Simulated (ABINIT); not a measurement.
# Li2O (Fm-3m): G0W0 in ABINIT against the bands in the screening, part 2 of 2

Wanted: the cheapest bands in the screening that holds the gap of Li2O (Fm-3m).

ABINIT 10.8.3; LDA and many-body steps on it, plane waves. Known limits of the many-body steps: not at the basis limit; coarse k mesh.

So far. Step 2 (Screening, 4×4×4 mesh, 14 bands, screening to 130.6 eV): Local fields lower ε∞ by 6 %. On a Γ-centred mesh this coarse the value itself is usually too large, while a short band sum pulls it down. Step 3 (14 bands): The gap on the mesh goes from 4.84 eV to 7.49 eV, a correction of +2.65 eV.

### Step 5. 24 bands

This step: G0W0 on LDA, plane waves, norm-conserving pseudopotentials.

Input file run.abi:

```
acell 3*1.0 Angstrom
rprim 
  0.000000000000 2.305000000000 2.305000000000
  2.305000000000 0.000000000000 2.305000000000
  2.305000000000 2.305000000000 0.000000000000
ntypat 2
znucl 3 8
natom 3
typat 1 1 2
xred 
  0.250000000000 0.250000000000 0.250000000000
  0.750000000000 0.750000000000 0.750000000000
  0.000000000000 0.000000000000 0.000000000000
pp_dirpath "pseudos"
pseudos "Li.upf, O.upf"
ecut 36
ngkpt 4 4 4
nshiftk 1
shiftk 0 0 0
kptopt 1
chksymbreak 0
istwfk *1
occopt 1
irdwfk 1
optdriver 4
nband 24
gwcalctyp 0
ecutsigx 36
symsigma 1
nkptgw 2
kptgw 
  0.0000000000 0.0000000000 0.0000000000
  0.5000000000 0.5000000000 0.0000000000
bdgw 
  4 10
  5 9
ecuteps 4.8
irdscr 1
ppmodel 1
indata_prefix "in"
outdata_prefix "out"
tmpdata_prefix "tmp"
```

Launch:

```
> OMP_NUM_THREADS=1 mpirun -n 4 abinit run.abi > log
```

What it wrote:

```text
.Version 10.8.3 of ABINIT. v10.8.2 released Aug 2026.

 Symmetries : space group Fm -3 m (#225); Bravais cF (face-center cubic)
[... echo of the input left out ...]
== DATASET  1 ==================================================================
-   mpi_nproc: 4, omp_nthreads: 1 (-1 if OMP is not activated)

--- !DatasetInfo
iteration_state: {dtset: 1, }
dimensions: {natom: 3, nkpt: 8, mband: 24, nsppol: 1, nspinor: 1, nspden: 1, mpw: 1724, }
cutoff_energies: {ecut:  36.0, pawecutdg:  -1.0, }
electrons: {nelect:   1.20000000E+01, charge:   0.00000000E+00, occopt:   1.00000000E+00, tsmear:   1.00000000E-02, }

 SIGMA: Calculation of the GW corrections

 Based on a program developped by R.W. Godby, V. Olevano, G. Onida, and L. Reining.
 Incorporated in ABINIT by V. Olevano, G.-M. Rignanese, and M. Torrent.
.Using double precision arithmetic ; gwpc =  8

[... cell and pseudopotentials left out ...]
--------------------------------------------------------------------------------

 ==== K-mesh for the wavefunctions ====
 Number of points in the irreducible wedge :     8
[... list of points left out ...]
 Together with 48 symmetry operations and time-reversal symmetry
 yields    64 points in the full Brillouin Zone.

 ==== Q-mesh for screening function ====
 Number of points in the irreducible wedge :     8
[... list of points left out ...]
 Together with 48 symmetry operations and time-reversal symmetry
 yields    64 points in the full Brillouin Zone.

 vcoul_init : cutoff-mode = AUXILIARY_FUNCTION
 q-points for optical limit:   1
     1)      0.000010    0.000020    0.000030
 setmesh: FFT mesh size selected  =    36x   36x   36
          total number of points  =        46656

 Number of electrons calculated from density =   12.0000; Expected =   12.0000
[...]
number of omega for Sigma on real axis              0
 max omega for Sigma on real axis  [eV]           0.00
 zcut for avoiding poles [eV]                     0.10

 EPSILON^-1 parameters (SCR file):
 dimension of the eps^-1 matrix on file             65
 dimension of the eps^-1 matrix used                65
 number of plane-waves for wavefunctions          1687
 number of bands                                    24
 number of q-points in IBZ                           8
 number of frequencies                               2
 number of real frequencies                          1
 number of imag frequencies                          1

 matrix elements of self-energy operator (all in [eV])

 Perturbative Calculation

--- !SelfEnergy_ee
iteration_state: {dtset: 1, }
kpoint     : [   0.000,    0.000,    0.000, ]
spin       : 1
KS_gap     :    5.307
QP_gap     :    7.712
Delta_QP_KS:    2.406
data: !SigmaeeData |
     Band     E0 <VxcDFT>   SigX SigC(E0)      Z dSigC/dE  Sig(E)    E-E0       E
        4   0.575 -19.074 -24.686   4.407   0.791  -0.264 -20.027  -0.953  -0.378
        5   0.575 -19.074 -24.686   4.407   0.791  -0.264 -20.027  -0.953  -0.378
        6   0.575 -19.074 -24.686   4.407   0.791  -0.264 -20.027  -0.953  -0.378
[...]
--- !SelfEnergy_ee
iteration_state: {dtset: 1, }
kpoint     : [   0.500,    0.500,    0.000, ]
spin       : 1
KS_gap     :    6.272
QP_gap     :    8.902
Delta_QP_KS:    2.630
data: !SigmaeeData |
     Band     E0 <VxcDFT>   SigX SigC(E0)      Z dSigC/dE  Sig(E)    E-E0       E
[...]
8  13.891 -12.976  -5.959  -3.972   0.815  -0.227 -10.493   2.482  16.374
        9  13.891 -12.976  -5.959  -3.972   0.815  -0.227 -10.493   2.482  16.374

== END DATASET(S) ==============================================================
================================================================================

 -outvars: echo values of variables after computation  --------
           etotal      0.0000000000E+00
            nband          24
             nkpt           8
          spgroup         225
 [... the other variables as echoed above ...]

 Calculation completed.
```

Wall time 2.1 s (4 MPI ranks of Intel Xeon 6975P-C (Granite Rapids), shared host); peak memory 0.12 GiB; 7.4 s of CPU time.

This step gave:

* G0W0 gap on the points computed: 7.265 eV
* starting gap on the mesh: 4.840 eV
* k of the valence top: 0, 0, 0
* k of the conduction bottom: 0.5, 0.5, 0
* Z at the valence top: 0.791
* Z at the conduction bottom: 0.859
* least direct G0W0 gap on the computed points: 7.712 eV

Against the run before, the gap moves by −0.222 eV.

### Step 6. Screening, 4×4×4 mesh, 48 bands, screening to 130.6 eV

This step: RPA screening on LDA, plane waves, norm-conserving pseudopotentials.

Changes to run.abi since step 5:

```diff
@@ -24,17 +24,8 @@
 irdwfk 1
-optdriver 4
-nband 24
-gwcalctyp 0
-ecutsigx 36
-symsigma 1
-nkptgw 2
-kptgw 
-  0.0000000000 0.0000000000 0.0000000000
-  0.5000000000 0.5000000000 0.0000000000
-bdgw 
-  4 10
-  5 9
+optdriver 3
+nband 48
 ecuteps 4.8
-irdscr 1
-ppmodel 1
+inclvkb 2
+awtr 1
+symchi 1
 indata_prefix "in"
```

What it wrote:

```text
.Version 10.8.3 of ABINIT. v10.8.2 released Aug 2026.

 Symmetries : space group Fm -3 m (#225); Bravais cF (face-center cubic)
[... echo of the input left out ...]
== DATASET  1 ==================================================================
-   mpi_nproc: 4, omp_nthreads: 1 (-1 if OMP is not activated)

--- !DatasetInfo
iteration_state: {dtset: 1, }
dimensions: {natom: 3, nkpt: 8, mband: 48, nsppol: 1, nspinor: 1, nspden: 1, mpw: 1724, }
cutoff_energies: {ecut:  36.0, pawecutdg:  -1.0, }
[...]
--------------------------------------------------------------------------------
[... chi0 elements left out ...]
 For q-point:  0.000010 0.000020 0.000030
  dielectric constant =   2.8319
  dielectric constant without local fields =   3.0792

  Average fulfillment of the sum rule on Im[epsilon] for q-point    1 :     60.94  [%]
[... wings left out ...]
  q-point number  2        q = ( 0.250000, 0.000000, 0.000000) [r.l.u.]
--------------------------------------------------------------------------------
[... chi0 elements left out ...]
  Average fulfillment of the sum rule on Im[epsilon] for q-point    2 :     76.00  [%]

 [... 6 further q-points ...]
```

Elapsed: 3.9 s, on 4 MPI ranks; peak memory 0.45 GiB; 14 s of CPU time.

This step gave:

```yaml
eps_infinity_with_local_fields_on_this_mesh_along_the_program_s_q_direction: 2.832
the_same_without_local_fields: 3.079
plasma_frequency: 25.99 eV
plane_waves_in_the_screening_matrix: 65
```

### Step 7. 48 bands

This step: G0W0 on LDA, plane waves, norm-conserving pseudopotentials.

Changes to run.abi since step 6:

```diff
@@ -24,8 +24,17 @@
 irdwfk 1
-optdriver 3
-nband 48
+optdriver 4
+nband 24
+gwcalctyp 0
+ecutsigx 36
+symsigma 1
+nkptgw 2
+kptgw 
+  0.0000000000 0.0000000000 0.0000000000
+  0.5000000000 0.5000000000 0.0000000000
+bdgw 
+  4 10
+  5 9
 ecuteps 4.8
-inclvkb 2
-awtr 1
-symchi 1
+irdscr 1
+ppmodel 1
 indata_prefix "in"
```

What it wrote:

```text
.Version 10.8.3 of ABINIT. v10.8.2 released Aug 2026.

 Symmetries : space group Fm -3 m (#225); Bravais cF (face-center cubic)
[... echo of the input left out ...]
== DATASET  1 ==================================================================
-   mpi_nproc: 4, omp_nthreads: 1 (-1 if OMP is not activated)

--- !DatasetInfo
iteration_state: {dtset: 1, }
dimensions: {natom: 3, nkpt: 8, mband: 24, nsppol: 1, nspinor: 1, nspden: 1, mpw: 1724, }
cutoff_energies: {ecut:  36.0, pawecutdg:  -1.0, }
[...]
Band     E0 <VxcDFT>   SigX SigC(E0)      Z dSigC/dE  Sig(E)    E-E0       E
[...]
8  13.891 -12.976  -5.959  -4.044   0.832  -0.202 -10.503   2.472  16.364
        9  13.891 -12.976  -5.959  -4.044   0.832  -0.202 -10.503   2.472  16.364

== END DATASET(S) ==============================================================
================================================================================

 -outvars: echo values of variables after computation  --------
           etotal      0.0000000000E+00
            nband          24
             nkpt           8
          spgroup         225
 [... the other variables as echoed above ...]

 Calculation completed.
```

The job ended after 2.1 s (4 MPI ranks; peak memory 0.12 GiB; 7.3 s of CPU time).

Numbers from this step:

| Item | Value |
| --- | --- |
| G0W0 gap on the points computed | 7.146 eV |
| starting gap on the mesh | 4.840 eV |
| k of the valence top | 0, 0, 0 |
| k of the conduction bottom | 0.5, 0.5, 0 |
| least direct G0W0 gap on the computed points | 7.588 eV |

Against the run before, the gap moves by −0.119 eV.

### Step 8. Side by side

Times are wall times on 4 MPI ranks of Intel Xeon 6975P-C (Granite Rapids), shared host, good to a factor of about two. A run's time includes the screening step that it read.

| run | mesh | bands | screening cutoff (eV) | DFT gap (eV) | gap on the mesh (eV) | direct (eV) | ε∞ used | time |
| --- | --- | --- | --- | --- | --- | --- | --- | --- |
| 14 bands | 4×4×4 | 24 | 130.6 | 4.840 | 7.487 | 7.945 | 2.78 | 4 s |
| 24 bands | 4×4×4 | 24 | 130.6 | 4.840 | 7.265 | 7.712 | 2.82 | 4.9 s |
| 48 bands | 4×4×4 | 24 | 130.6 | 4.840 | 7.146 | 7.588 | 2.83 | 6 s |

### Step 9. What came out

| Quantity | Value |
| --- | --- |
| 14 bands | 7.487 eV |
| 24 bands | 7.265 eV |
| 48 bands | 7.146 eV |
| known limits | not at the basis limit; coarse k mesh |

**Reading.** The setting moved: bands in the screening. From 14 bands to 48 bands the gap moves by −0.34 eV. The last step still moves it by −0.119 eV. Bands and screening cutoff are coupled, so a series along one setting does not show full convergence. Bands and cutoff are finite, so the gap is not at the basis limit. The miss can reach some tenths of an eV and take either sign; the mesh is an error of its own. In the G0W0 runs levels were corrected at 2 k points alone, so a gap called «on the mesh» is the least over those, and an edge elsewhere would be missed. The 4×4×4 mesh is coarse for this cell, which bears on the long-range parts of exchange and screening.

[Paths, hosts, dates, memory and timing lines, banners, echoed tables and standing remarks are left out of the program output.]

[Logs are printed without paths, hosts, clocks, repeated set-up lines and the standing remarks that a program may print on its own settings, such as how far it seeks lower states.]

[Runs of the session that timed out or met a known fault of the program may be left out.]

[Hosts, paths, dates, database ids (printed as entryN), source tags and the programs' standing remarks are cut or masked in the printed files.]

[G0W0 gaps are taken among the corrected bands and points alone; a level outside them can change the order at an edge.]

[Where the unnamed code stands beside ABINIT at settings called matched, ABINIT's density can come from a denser mesh and the files from another edition; pairs whose starting gaps differed by over 0.03 eV were left out, so agreement reads better than it is.]
